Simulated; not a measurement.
**The self-interstitial Li_i (6-fold void) in LiLaO2 (P2_1/c) at charge −1**

Aim: the structure, spin and electronic states of Li_i (6-fold void) in LiLaO2 (P2_1/c) with charge −1. The model is a cell of 64 host atoms with 1 Li put in.

Calculated with an electronic-structure code; plane-wave PAW DFT, PBEsol; relaxation and single points of a defect supercell at fixed charge in a uniform background.

## 1. Set-up

The cell holds 65 atoms: 17 Li, 16 La and 32 O. Its edges and angles: a = 10.981 Å, b = 9.563 Å, c = 10.981 Å, α = 111.2°, β = 111.8°, γ = 111.1°. It derives from LiLaO2 (space group P2_1/c). Nearest the centre at fractional (0.166, 0.562, 0.500): Li65 at 0.00 Å, Li5 at 2.01 Å, O61 at 2.02 Å, O34 at 2.03 Å, La22 at 2.04 Å, O46 at 2.05 Å, La17 at 2.09 Å, O43 at 2.55 Å. The cell carries charge −1.

The host's dielectric constants go in as inputs: (4.50, 4.58, 4.51) for the electrons alone, principal values (19.87, 20.07, 24.42) with the ions, computed on the host (DFPT, PBEsol).

The cell's shortest repeat is 9.6 Å.

The total moment is held at 2 μB.

## 2. Relaxation, PBEsol

Each atom starts 0.05 Å or so off its site in a random direction. Forces are taken at one point at (¼, ¼, ¼). The cell holds 1 electron more than the neutral one, with a uniform background that keeps it neutral on the whole. The moment is locked at 2 μB to get this spin state; other moments, where tried, are runs of their own.

Contents of qm1_M2.relax/input.yaml:

```yaml
crystal:
  lattice:
    - [-7.10172383, 6.15869257, 5.67639954]
    - [4.55785073, -6.15869257, 5.72242795]
    - [7.10172383, 6.15869257, -5.67639954]
  atoms:
    - { symbol: Li, position: [0.33570452, 0.3238903, 0.34722589] }
    - { symbol: Li, position: [0.33570452, 0.8238903, 0.84722589] }
    - { symbol: Li, position: [0.83570452, 0.3238903, 0.84722589] }
    - { symbol: Li, position: [0.83570452, 0.8238903, 0.34722589] }
    - { symbol: Li, position: [0.02333559, 0.4261097, 0.26181421] }
    - { symbol: Li, position: [0.02333559, 0.9261097, 0.76181421] }
    - { symbol: Li, position: [0.52333559, 0.4261097, 0.76181421] }
    - { symbol: Li, position: [0.52333559, 0.9261097, 0.26181421] }
    - { symbol: Li, position: [0.16429548, 0.1761097, 0.65277411] }
    - { symbol: Li, position: [0.16429548, 0.6761097, 0.15277411] }
    - { symbol: Li, position: [0.66429548, 0.1761097, 0.15277411] }
    - { symbol: Li, position: [0.66429548, 0.6761097, 0.65277411] }
    - { symbol: Li, position: [0.47666441, 0.0738903, 0.73818579] }
    - { symbol: Li, position: [0.47666441, 0.5738903, 0.23818579] }
    - { symbol: Li, position: [0.97666441, 0.0738903, 0.23818579] }
    - { symbol: Li, position: [0.97666441, 0.5738903, 0.73818579] }
    - { symbol: La, position: [0.31346854, 0.49787746, 0.61403179] }
    - { symbol: La, position: [0.31346854, 0.99787746, 0.11403179] }
    - { symbol: La, position: [0.81346854, 0.49787746, 0.11403179] }
    - { symbol: La, position: [0.81346854, 0.99787746, 0.61403179] }
    - { symbol: La, position: [0.11615433, 0.25212254, 0.06559107] }
    - { symbol: La, position: [0.11615433, 0.75212254, 0.56559107] }
    - { symbol: La, position: [0.61615433, 0.25212254, 0.56559107] }
    - { symbol: La, position: [0.61615433, 0.75212254, 0.06559107] }
    - { symbol: La, position: [0.18653146, 0.00212254, 0.38596821] }
    - { symbol: La, position: [0.18653146, 0.50212254, 0.88596821] }
    - { symbol: La, position: [0.68653146, 0.00212254, 0.88596821] }
    - { symbol: La, position: [0.68653146, 0.50212254, 0.38596821] }
    - { symbol: La, position: [0.38384567, 0.24787746, 0.93440893] }
    - { symbol: La, position: [0.38384567, 0.74787746, 0.43440893] }
    - { symbol: La, position: [0.88384567, 0.24787746, 0.43440893] }
    - { symbol: La, position: [0.88384567, 0.74787746, 0.93440893] }
    - { symbol: O, position: [0.12729314, 0.05250471, 0.16469353] }
    - { symbol: O, position: [0.12729314, 0.55250471, 0.66469353] }
    - { symbol: O, position: [0.62729314, 0.05250471, 0.66469353] }
    - { symbol: O, position: [0.62729314, 0.55250471, 0.16469353] }
    - { symbol: O, position: [0.11218881, 0.19749529, 0.82478842] }
    - { symbol: O, position: [0.11218881, 0.69749529, 0.32478842] }
    - { symbol: O, position: [0.61218881, 0.19749529, 0.32478842] }
    - { symbol: O, position: [0.61218881, 0.69749529, 0.82478842] }
    - { symbol: O, position: [0.37270686, 0.44749529, 0.83530647] }
    - { symbol: O, position: [0.37270686, 0.94749529, 0.33530647] }
    - { symbol: O, position: [0.87270686, 0.44749529, 0.33530647] }
    - { symbol: O, position: [0.87270686, 0.94749529, 0.83530647] }
    - { symbol: O, position: [0.38781119, 0.30250471, 0.17521158] }
    - { symbol: O, position: [0.38781119, 0.80250471, 0.67521158] }
    - { symbol: O, position: [0.88781119, 0.30250471, 0.67521158] }
    - { symbol: O, position: [0.88781119, 0.80250471, 0.17521158] }
    - { symbol: O, position: [0.08328271, 0.18499896, 0.47130777] }
    - { symbol: O, position: [0.08328271, 0.68499896, 0.97130777] }
    - { symbol: O, position: [0.58328271, 0.18499896, 0.97130777] }
    - { symbol: O, position: [0.58328271, 0.68499896, 0.47130777] }
    - { symbol: O, position: [0.28630881, 0.06500104, 0.64828375] }
    - { symbol: O, position: [0.28630881, 0.56500104, 0.14828375] }
    - { symbol: O, position: [0.78630881, 0.06500104, 0.14828375] }
    - { symbol: O, position: [0.78630881, 0.56500104, 0.64828375] }
    - { symbol: O, position: [0.41671729, 0.31500104, 0.52869223] }
    - { symbol: O, position: [0.41671729, 0.81500104, 0.02869223] }
    - { symbol: O, position: [0.91671729, 0.31500104, 0.02869223] }
    - { symbol: O, position: [0.91671729, 0.81500104, 0.52869223] }
    - { symbol: O, position: [0.21369119, 0.43499896, 0.35171625] }
    - { symbol: O, position: [0.21369119, 0.93499896, 0.85171625] }
    - { symbol: O, position: [0.71369119, 0.43499896, 0.85171625] }
    - { symbol: O, position: [0.71369119, 0.93499896, 0.35171625] }
  supercell: [1, 1, 1]
  defects:
    - { interstitial: { symbol: Li, position: [0.165651, 0.562447, 0.500362] } }
total_charge: -1
basis:
  ecutwfc: 420
  xc_grid: 2
hamiltonian:
  xc: pbesol
kpoints:
  mp_grid: { grid: [1, 1, 1], shift: [0.25, 0.25, 0.25] }
magnetization:
  spin_polarized: true
  initial_magnetization: 2
  spin_locking: { lock_magnetization: hard }
scf:
  occupations: { method: fixed }
  max_iter: 100
output:
  forces: true
  charged_corrections:
    epsilon: [4.5, 4.58, 4.51]
    static_epsilon: [[20.94, 0.0, 1.74], [0.0, 19.87, 0.0], [1.74, 0.0, 23.55]]
relax:
  f_tol: 0.02
  max_steps: 80
  random_displacement: { amplitude: 0.05, seed: 377 }
checkpoint:
  write: "../qm1_M2.relax.run"
  compress: false
  write_wavefunctions: true
  write_every: 100000
```

Started as:

```
> dft run input.yaml --threads 4 --pin off --max-ram 7536MiB --backend cpu --events-out ev --progress --plain --runs-dir out
```

Numbers of over 12 decimals in the logs are rounded to 6 here.

What it wrote:

```text
[... repeated set-up lines and file paths are left out, and long positions are rounded to six places ...]
Engine: dft, aarch64-unknown-linux-gnu
Pseudopotentials: kind: paw
Pseudopotential: Li, paw, valence charge 3, recommended cutoff 420 eV (normal), Li.paw
Pseudopotential: La, paw, valence charge 11, recommended cutoff 420 eV (normal), La.paw
Pseudopotential: O, paw, valence charge 6, recommended cutoff 420 eV (normal), O.paw
Functional definition: PBEsol
  exchange = pbesol_x
  correlation = pbesol_c
Crystal: 65 atoms, lattice volume = 819.245 Å³
Basis set: ecut = 420 eV, 16015 PW (Γ), exchange–correlation on 150×128×150 points (8 copies of the dense FFT grid, shifted against one another)
Bands: 276, of which v1, the nominal top of the filled ones, is band 210 counted from 1 (209 counted from 0)
Symmetry: 1 space group operations
k-points: 1
Non-local potential: Li, projectors of the file, l = 0: 3, l = 1: 2, l = 2: 1
Non-local potential: La, projectors of the file, l = 0: 3, l = 1: 2, l = 2: 2, l = 3: 3
Non-local potential: O, projectors of the file, l = 0: 2, l = 1: 2, l = 2: 1
PAW form: soft (Blöchl's): semilocal exchange-correlation on the pseudo side does not see the compensation charge
PAW frozen core: La, regenerated for the run's functional, and the local potential with it (the file was generated under x = pbe(κ = 0.804, μ = 0.219515), c = pbe(β = 0.066725))
PAW frozen core: O, regenerated for the run's functional, and the local potential with it (the file was generated under x = pbe(κ = 0.804, μ = 0.219515), c = pbe(β = 0.066725))
PAW one-centre angular grid: Li, 110 points (default); XC on 64 Gauss nodes
PAW one-centre angular grid: La, 590 points (default); XC on 64 Gauss nodes
PAW one-centre angular grid: O, 110 points (default); XC on 64 Gauss nodes
Initial density: superposition of atomic densities (chi_scale 0.1, normalization cell, long waves kept (reshape's long-wave potential 0.08 eV rms))
Starting moments: Σ|m| = 2 μB on 65 of 65 sites
Initial wavefunctions: pseudopotential atomic-orbital guess
Functional: x = pbesol(κ = 0.804, μ = 0.123457), c = pbesol(β = 0.046)
SCF iter   1: F=—  HF=-120073.168504 eV  |F-HF|=—  |Δ(HF+E_count)|=         —  Δρ=4.84e-2 (↑4.84e-2 ↓3.71e-2)  dr2=7.48e1  dr2_m=1.14e0  M=2.000 μB ∫|m|=2.091 μB  β_m=0.30  ethr=3.10e-3  ⟨swp⟩=5.0  Hψ=1654  notcnv=0  defer=124
preconditioner: auto → Resta (q_TF=auto, 2.441 Å⁻¹)  ε∞=6.0  [insulator: Δε(μ)=0.086 eV  Ē_g=10.919 eV  n_scr=206 (ndim 8)  ℏωp=24.4 eV  f_vac=0.000  ε∞_Penn≈6.0]
spin=Collinear: Resta preconditioning applied to the charge; magnetization (m = ρ↑ − ρ↓) channel mixes plain (no charge-response kernel on spin).
SCF iter   2: F=—  HF=-120063.173406 eV  |F-HF|=—  |Δ(HF+E_count)|=    1.00e1  Δρ=1.66e-2 (↑1.66e-2 ↓1.48e-2)  dr2=1.17e1  dr2_m=1.32e-1  M=2.000 μB ∫|m|=2.015 μB  β_m=0.33  ethr=3.10e-3  ⟨swp⟩=5.5  Hψ=989  notcnv=0  defer=126
SCF iter   3: F=—  HF=-120062.221414 eV  |F-HF|=—  |Δ(HF+E_count)|=   9.52e-1  Δρ=1.04e-2 (↑1.04e-2 ↓1.01e-2)  dr2=5.06e0  dr2_m=4.45e-2  M=2.000 μB ∫|m|=2.011 μB  β_m=0.58  ethr=2.79e-3  ⟨swp⟩=3.5  Hψ=605  notcnv=0  defer=128
SCF iter   4: F=—  HF=-120061.845625 eV  |F-HF|=—  |Δ(HF+E_count)|=   3.76e-1  Δρ=5.82e-3 (↑5.82e-3 ↓4.60e-3)  dr2=1.11e0  dr2_m=2.46e-2  M=2.000 μB ∫|m|=2.052 μB  β_m=0.58  ethr=1.20e-3  ⟨swp⟩=4.0  Hψ=1189  notcnv=0  defer=126
SCF iter   5: F=—  HF=-120061.762208 eV  |F-HF|=—  |Δ(HF+E_count)|=   8.34e-2  Δρ=2.44e-3 (↑2.44e-3 ↓1.62e-3)  dr2=2.68e-1  dr2_m=6.22e-3  M=2.000 μB ∫|m|=2.070 μB  β_m=0.57  ethr=2.63e-4  ⟨swp⟩=6.0  Hψ=740  notcnv=0  defer=128
SCF iter   6: F=—  HF=-120061.755052 eV  |F-HF|=—  |Δ(HF+E_count)|=   7.16e-3  Δρ=1.03e-3 (↑1.03e-3 ↓7.56e-4)  dr2=3.97e-2  dr2_m=1.01e-3  M=2.000 μB ∫|m|=2.096 μB  β_m=0.71  ethr=6.39e-5  ⟨swp⟩=4.5  Hψ=723  notcnv=0  defer=130
SCF iter   7: F=—  HF=-120061.763704 eV  |F-HF|=—  |Δ(HF+E_count)|=   8.65e-3  Δρ=7.90e-4 (↑7.90e-4 ↓3.92e-4)  dr2=1.83e-2  dr2_m=8.23e-4  M=2.000 μB ∫|m|=2.109 μB  β_m=0.64  ethr=9.46e-6  ⟨swp⟩=5.5  Hψ=778  notcnv=0  defer=128
SCF iter   8: F=—  HF=-120061.763017 eV  |F-HF|=—  |Δ(HF+E_count)|=   6.87e-4  Δρ=2.51e-4 (↑2.51e-4 ↓1.44e-4)  dr2=1.99e-3  dr2_m=9.16e-5  M=2.000 μB ∫|m|=2.111 μB  β_m=0.82  ethr=4.35e-6  ⟨swp⟩=4.0  Hψ=608  notcnv=0  defer=128
SCF iter   9: F=—  HF=-120061.763389 eV  |F-HF|=—  |Δ(HF+E_count)|=   3.72e-4  Δρ=1.43e-4 (↑1.43e-4 ↓1.17e-4)  dr2=6.45e-4  dr2_m=7.58e-6  M=2.000 μB ∫|m|=2.110 μB  β_m=0.72  ethr=4.74e-7  ⟨swp⟩=4.0  Hψ=873  notcnv=0  defer=128
SCF iter  10: F=—  HF=-120061.763319 eV  |F-HF|=—  |Δ(HF+E_count)|=   6.95e-5  Δρ=3.62e-5 (↑3.46e-5 ↓3.62e-5)  dr2=4.79e-5  dr2_m=5.16e-7  M=2.000 μB ∫|m|=2.110 μB  β_m=0.76  ethr=1.54e-7  ⟨swp⟩=2.5  Hψ=774  notcnv=0  defer=128
SCF iter  11: F=—  HF=-120061.763320 eV  |F-HF|=—  |Δ(HF+E_count)|=   1.36e-6  Δρ=2.05e-5 (↑2.05e-5 ↓1.21e-5)  dr2=1.37e-5  dr2_m=7.45e-7  M=2.000 μB ∫|m|=2.110 μB  β_m=0.85  ethr=2.38e-9  ⟨swp⟩=5.0  Hψ=1516  notcnv=0
SCF iter  12: F=—  HF=-120061.763322 eV  |F-HF|=—  |Δ(HF+E_count)|=   1.88e-6  Δρ=1.52e-5 (↑1.52e-5 ↓1.09e-5)  dr2=6.84e-6  dr2_m=2.30e-7  M=2.000 μB ∫|m|=2.110 μB  β_m=0.73  ethr=2.38e-9  ⟨swp⟩=4.0  Hψ=1385  notcnv=0
SCF iter  13: F=-120061.763322 eV  HF=-120061.763322 eV  |F-HF|=2.73e-7  |Δ(HF+E_count)|=   5.28e-7  Δρ=4.19e-6 (↑4.19e-6 ↓3.96e-6)  dr2=5.39e-7  dr2_m=1.25e-8  M=2.000 μB ∫|m|=2.110 μB  ethr=1.63e-9  ⟨swp⟩=4.0  Hψ=1291  notcnv=0
SCF 1 converged in 13 iterations: F = -120061.763322 eV  dr2 = 5.39e-7
  greatest PAW one-centre occupation: 1.001 electrons in one spin orbital (limit 2), on the Li atom at site 64 (counted from 0), in its partial waves of l = 0
relax step   1: F+E_penalty+E_count = -120061.76332153 eV  Δ(F+E_penalty+E_count) = +0.000e0 eV  max|allowed force component| = 3.690e0 eV/Å  Δτ_max = 0.0000 Å  (13 SCF iters, dr2 threshold 1.00e-5 eV, accepted)
[... the SCF cycles and remarks between the steps are left out from here to the last step ...]
relax step   2: F+E_penalty+E_count = -120063.34198286 eV  Δ(F+E_penalty+E_count) = -1.579e0 eV  max|allowed force component| = 1.077e0 eV/Å  Δτ_max = 0.1949 Å  (9 SCF iters, dr2 threshold 1.00e-4 eV, accepted)
relax step   3: F+E_penalty+E_count = -120064.10548225 eV  Δ(F+E_penalty+E_count) = -7.635e-1 eV  max|allowed force component| = 4.435e-1 eV/Å  Δτ_max = 0.2000 Å  (8 SCF iters, dr2 threshold 7.25e-5 eV, accepted)
relax step   4: F+E_penalty+E_count = -120063.89156488 eV  Δ(F+E_penalty+E_count) = +2.139e-1 eV  max|allowed force component| = 9.130e-1 eV/Å  Δτ_max = 0.2000 Å  (8 SCF iters, dr2 threshold 1.68e-5 eV, rejected (line search))
[...]
relax step  28: F+E_penalty+E_count = -120065.82819041 eV  Δ(F+E_penalty+E_count) = -1.447e-3 eV  max|allowed force component| = 2.637e-2 eV/Å  Δτ_max = 0.0173 Å  (9 SCF iters, accepted)
relax step  29: F+E_penalty+E_count = -120065.82923973 eV  Δ(F+E_penalty+E_count) = -1.049e-3 eV  max|allowed force component| = 1.682e-2 eV/Å  Δτ_max = 0.0090 Å  (8 SCF iters, accepted)
relax step  30: F+E_penalty+E_count = -120065.83079736 eV  Δ(F+E_penalty+E_count) = -1.558e-3 eV  max|allowed force component| = 2.180e-2 eV/Å  Δτ_max = 0.0301 Å  (9 SCF iters, accepted)
relax step  31: F+E_penalty+E_count = -120065.83198310 eV  Δ(F+E_penalty+E_count) = -1.186e-3 eV  max|allowed force component| = 2.547e-2 eV/Å  Δτ_max = 0.0401 Å  (9 SCF iters, accepted)
relax step  32: F+E_penalty+E_count = -120065.83361266 eV  Δ(F+E_penalty+E_count) = -1.630e-3 eV  max|allowed force component| = 4.312e-2 eV/Å  Δτ_max = 0.0955 Å  (9 SCF iters, dr2 threshold 6.49e-7 eV, accepted)
relax step  33: F+E_penalty+E_count = -120065.83549734 eV  Δ(F+E_penalty+E_count) = -1.885e-3 eV  max|allowed force component| = 3.712e-2 eV/Å  Δτ_max = 0.0338 Å  (6 SCF iters, dr2 threshold 1.86e-6 eV, accepted)
relax step  34: F+E_penalty+E_count = -120065.83731438 eV  Δ(F+E_penalty+E_count) = -1.817e-3 eV  max|allowed force component| = 3.884e-2 eV/Å  Δτ_max = 0.0432 Å  (7 SCF iters, dr2 threshold 1.02e-6 eV, accepted)
relax step  35: F+E_penalty+E_count = -120065.83838695 eV  Δ(F+E_penalty+E_count) = -1.073e-3 eV  max|allowed force component| = 3.109e-2 eV/Å  Δτ_max = 0.0236 Å  (7 SCF iters, dr2 threshold 1.12e-6 eV, accepted)
relax step  36: F+E_penalty+E_count = -120065.83908228 eV  Δ(F+E_penalty+E_count) = -6.953e-4 eV  max|allowed force component| = 1.106e-2 eV/Å  Δτ_max = 0.0069 Å  (7 SCF iters, dr2 threshold 6.19e-7 eV, accepted)
iter 1 solved again at ethr=1.16e-11 eV; its pass at ethr=3.10e-3 eV (dr2=4.87e-8 eV) is discarded
SCF iter   1: F=—  HF=-120065.839082 eV  |F-HF|=—  |Δ(HF+E_count)|=         —  Δρ=1.28e-6 (↑1.28e-6 ↓1.21e-6)  dr2=4.85e-8  dr2_m=1.70e-9  M=2.000 μB ∫|m|=2.100 μB  β_m=0.30  ethr=1.16e-11  ⟨swp⟩=1.0  Hψ=1254  notcnv=0  defer=117
iter 2 did not close the SCF: its close was put off for a magnetic moment that had not settled (scf_convergence_deferred on its scf_iter line)
SCF iter   2: F=-120065.839082 eV  HF=-120065.839082 eV  |F-HF|=4.55e-9  |Δ(HF+E_count)|=   2.07e-9  Δρ=8.00e-7 (↑8.00e-7 ↓7.25e-7)  dr2=1.89e-8  dr2_m=9.62e-10  M=2.000 μB ∫|m|=2.100 μB  β_m=0.48  ethr=1.15e-11  ⟨swp⟩=3.0  Hψ=1108  notcnv=0
SCF iter   3: F=-120065.839082 eV  HF=-120065.839082 eV  |F-HF|=1.25e-9  |Δ(HF+E_count)|=   7.31e-9  Δρ=3.94e-7 (↑3.94e-7 ↓3.76e-7)  dr2=5.40e-9  dr2_m=2.05e-10  M=2.000 μB ∫|m|=2.100 μB  ethr=4.51e-12  ⟨swp⟩=1.0  Hψ=1067  notcnv=0
SCF 37 converged in 3 iterations: F = -120065.839082 eV  dr2 = 5.40e-9
relax step  37: F+E_penalty+E_count = -120065.83908230 eV  Δ(F+E_penalty+E_count) = -2.033e-8 eV  max|allowed force component| = 1.107e-2 eV/Å  Δτ_max = 0.0000 Å  (3 SCF iters, accepted)
NSCF: frozen V_eff on 1 k-points
the band table was solved once a step of the walk had ended and its energy, with any forces and stress, was formed, with the checks that follow a solve (2813 applications of the Hamiltonian). They found nothing against the state; [...]
SCF converged after 3 iterations
Magnetization: 2.0000 μB (211.0000 up, 209.0000 down)
Absolute magnetization: 2.1080 μB (∫|ρ↑−ρ↓|, with the PAW one-centre terms)
Spin contamination: 0.0040 ħ² per cell (⟨S²⟩ above its minimum at these occupations)
Per-site moments (μB) at R_I (Å): [(0.000270121, 0.808768), (0.00101777, 0.777588), (0.00171093, 0.808746), [... 62 left out ...]
Free energy (F): -120065.839082 eV
Harris-Foulkes:  -120065.839082 eV  (|F-HF|=1.25e-9)
Internal energy: -120065.839082 eV  (E = F + TS)
E sigma→0 (E₀):  -120065.839082 eV
Fermi energy:    12.378236 (↑ 12.378236, ↓ 8.608839) eV
--- Per-component energies (eV) ---
  E_band       = -1285.277913
  E_kinetic    = 9122.200250
  E_local      = -16082.081813  (includes V_loc(G=0)·N_el)
  E_nonlocal   = 2557.918436
  E_hartree    = 5585.016236
  E_xc         = -4783.645760
  E_vxc        = -5658.711859  (∫ρ·V_xc dr)
  E_paw        = -90479.268782  (= ΣΔE_a)
  E_vpaw       = -2394.713077  (= ΣTr[D̂ρ^β])
  E_aug_tail   = 0.077781  (compensation charges beyond the density's cutoff)
  E_ewald      = -25989.896796
  E_core_change = 3.841364  (= ΣΔE_core)
  E_smearing   = -0.000000  (= −TS)
  E_closure    = -0.000000  (closes the sum)
  E_deformation_potential = -20.822487  (in the stress; not in F)
  Σ components = -120065.839082   (vs F -120065.839082, Δ=0.00e0)
--- Forces (eV/Å), atoms counted from 1 ---
  atom   1  Li     0.00508396    -0.00564482     0.00124518
  atom   2  Li    -0.00033726    -0.00000210     0.00033059
  [... 2 atoms left out ...]
  atom   5  Li    -0.00135996    -0.00431732     0.00560306
  [... 11 atoms left out ...]
  atom  17  La     0.00061424    -0.00478945     0.00780822
  [... 4 atoms left out ...]
  atom  22  La    -0.00613404    -0.00139393     0.00004013
  [... 7 atoms left out ...]
  atom  30  La    -0.00546024    -0.00788393     0.00178980
  [... 3 atoms left out ...]
  atom  34  O     -0.00461105    -0.00113769    -0.00703914
  [... 3 atoms left out ...]
  atom  38  O      0.00973838     0.00547433     0.00305866
  [... 4 atoms left out ...]
  atom  43  O     -0.00620010    -0.00698087    -0.01106507
  [... 2 atoms left out ...]
  atom  46  O     -0.00060878     0.00643208     0.00065319
  [... 14 atoms left out ...]
  atom  61  O     -0.00007809     0.00161756    -0.00471596
  [... 3 atoms left out ...]
  atom  65  Li    -0.00420773    -0.00048720    -0.00527880
  max |Σ_I F_I| component: 1.24e-5 eV/Å
--- Charged-cell corrections in eV (Makov–Payne, q = -1.000 e, ε = [[20.940, 0.000, 1.740], [0.000, 19.870, 0.000], [1.740, 0.000, 23.550]]) ---
  F (periodic)     = -120065.839082  (uncorrected; the corrections below are reported, never added to it)
  E_corr1          = +0.103348  (monopole, q²α_M/2ε̄L, of the cell on which ε is isotropic)
  F Makov-Payne    = -120065.735734  (F + E_corr1; no measured alignment; for a localised charge, not one spread in a band: unchecked)
  no potential alignment in this run, which stands beside a crystal: run the host's input off dft write-host-input, and read the two finished runs by dft place-levels (neither reads a slab, a wire or a sheet, whose cell leaves a vacuum)
--- Band table (eV) ---
  k-point 0 ↑: bands = ["-34.0991", "-34.0368", "-33.9325", "-33.9084", [... 268 left out ...] "14.1621", "14.1719", "14.1791", "14.1902"]
  k-point 0 ↓: bands = ["-34.0963", "-34.0350", "-33.9180", "-33.9076", [... 268 left out ...] "14.1872", "14.1919", "14.1978", "14.2153"]
--- Relaxed structure (37 steps of the walk, 34 accepted, 0 SCFs on fresh bases) ---
  F+E_penalty+E_count = -120065.83908230 eV   max|allowed force component| = 1.107e-2 eV/Å
  atoms:
    - { symbol: Li, position: [0.392469, 0.398596, 0.379120] }
    - { symbol: Li, position: [0.322187, 0.808431, 0.842144] }
    [... 2 atoms left out ...]
    - { symbol: Li, position: [-0.195246, 0.262196, 0.154961] }
    [... 11 atoms left out ...]
    - { symbol: La, position: [0.311881, 0.493768, 0.612919] }
    [... 4 atoms left out ...]
    - { symbol: La, position: [0.134259, 0.778653, 0.571617] }
    [... 7 atoms left out ...]
    - { symbol: La, position: [0.392263, 0.759377, 0.440085] }
    [... 3 atoms left out ...]
    - { symbol: O, position: [0.132887, 0.554735, 0.672138] }
    [... 3 atoms left out ...]
    - { symbol: O, position: [0.134739, 0.707093, 0.328590] }
    [... 4 atoms left out ...]
    - { symbol: O, position: [0.903074, 0.468731, 0.349592] }
    [... 2 atoms left out ...]
    - { symbol: O, position: [0.388349, 0.792010, 0.675783] }
    [... 14 atoms left out ...]
    - { symbol: O, position: [0.228518, 0.445363, 0.358611] }
    [... 3 atoms left out ...]
    - { symbol: Li, position: [0.061627, 0.471363, 0.282278] }
```

The job ended after 11 min (4 threads of Arm Neoverse V2, shared host; peak memory 2.6 GiB; 43 min of CPU time).

[end of part 1 of 2]

[Logs are printed without paths, hosts, clocks, repeated set-up lines and the standing remarks that a program may print on its own settings, such as how far it seeks lower states.]

[Hosts, paths, dates, database ids (printed as entryN), source tags and the programs' standing remarks are cut or masked in the printed files.]

[A defect's name tells the site on which it was built; relaxed atoms can leave that site.]

[For some hosts the program warned that the k-mesh of the response run may be too coarse for force constants and the static dielectric constant; such warnings are not shown here.]
